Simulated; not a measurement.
## NbC (Niobocarbide, Fm-3m): energy less the reference against volume, fitted and tested on a withheld row

System: NbC (Niobocarbide, Fm-3m), 1 C and 1 Nb in the cell. From the study “Phonons of NbC (Niobocarbide, Fm-3m) against volume”.

Method: DFT PBEsol, scalar-relativistic, plane waves, PAW; PAW set soft_1. Settings shared by all rows: cutoff 420 eV, 16×16×16 k-mesh. The runs are without spin polarisation, although the cell has an odd electron count. The PAW files were made for PBE; the program adapts parts of them to the functional of the run, but their partial waves stay those of PBE, an approximation that was not tested in this session. Only the zone centre was solved, so an instability at another wavevector cannot show here.

Each row is one cell with its response, relaxed at fixed volume as far as symmetry leaves anything free; energies are extrapolated to zero smearing, and E0 is that at rest; shape and atoms are relaxed in each cell where symmetry leaves them free; all runs use 16×16×16 k points and Methfessel-Paxton smearing of 0.2 eV.

Results; the value marked ? is withheld:

```csv
volume (Å³/atom),energy less the reference (meV/atom)
9.912,132.0
10.132,?
10.353,44.1
10.573,18.9
10.793,4.6
10.903,1.1
11.013,0.0
11.234,4.2
11.454,16.4
11.674,35.8
```

Q: Fit the rows given and predict the energy less the reference at volume = 10.132 Å³/atom.

**Law.** Energy against volume follows the Birch–Murnaghan form, which is a polynomial in the Eulerian strain: third order, a cubic in t = (V/10.903)^(−2/3) − 1. In symbols, E = c0 + c1 t + c2 t² + c3 t³, with energy less the reference in meV/atom.

**Fit.** Least squares on 9 rows gives c0 = 1.1139, c1 = 338.973, c2 = 25163.7 and c3 = 1413.52.

```csv
volume (Å³/atom),t,computed,fit,computed − fit
9.912,0.065589,132.0,132.00,0.00
10.353,0.03511,44.1,44.10,0.00
10.573,0.020701,18.9,18.93,-0.03
10.793,0.006783,4.6,4.57,0.03
10.903,0,1.1,1.11,-0.01
11.013,-0.0066699,0.0,-0.03,0.03
11.234,-0.01974,4.2,4.22,-0.02
11.454,-0.032333,16.4,16.41,-0.01
11.674,-0.044529,35.8,35.79,0.01
```

The slope vanishes at t = -0.006739, so the minimum lies at V = 10.903 × (1 + t)^(−3/2) = 11.01 Å³/atom. There B = V d²E/dV² = (4/9)(1 + t)² (d²E/dt²) / V = 321 GPa.

**Prediction.** At volume = 10.132 Å³/atom, t = 0.050108, so the law predicts 81.46 meV/atom. The computed value is 81.4 meV/atom, within one unit of its last digit of the prediction. The row lies between fitted rows, so this is an interpolation. The miss is of the size of the rounding of the printed values.

Measured cost of this study's runs, whether or not they are used above (PBEsol, NbC, 2 atoms, k-mesh 16×16×16, cutoff 420 eV), all on 4 threads of AMD EPYC 7B13 (Zen 3), shared host:

| run | runs | wall time |
| --- | --- | --- |
| cell relaxation | 2 | 2.4 to 4.3 s each |
| DFPT phonons | 10 | 7.4 to 8 s each |
| SCF | 9 | 0.94 to 1 s each |

[Logs are printed without paths, hosts, clocks, repeated set-up lines and the standing remarks that a program may print on its own settings, such as how far it seeks lower states.]

[Hosts, paths, dates, database ids (printed as entryN), source tags and the programs' standing remarks are cut or masked in the printed files.]
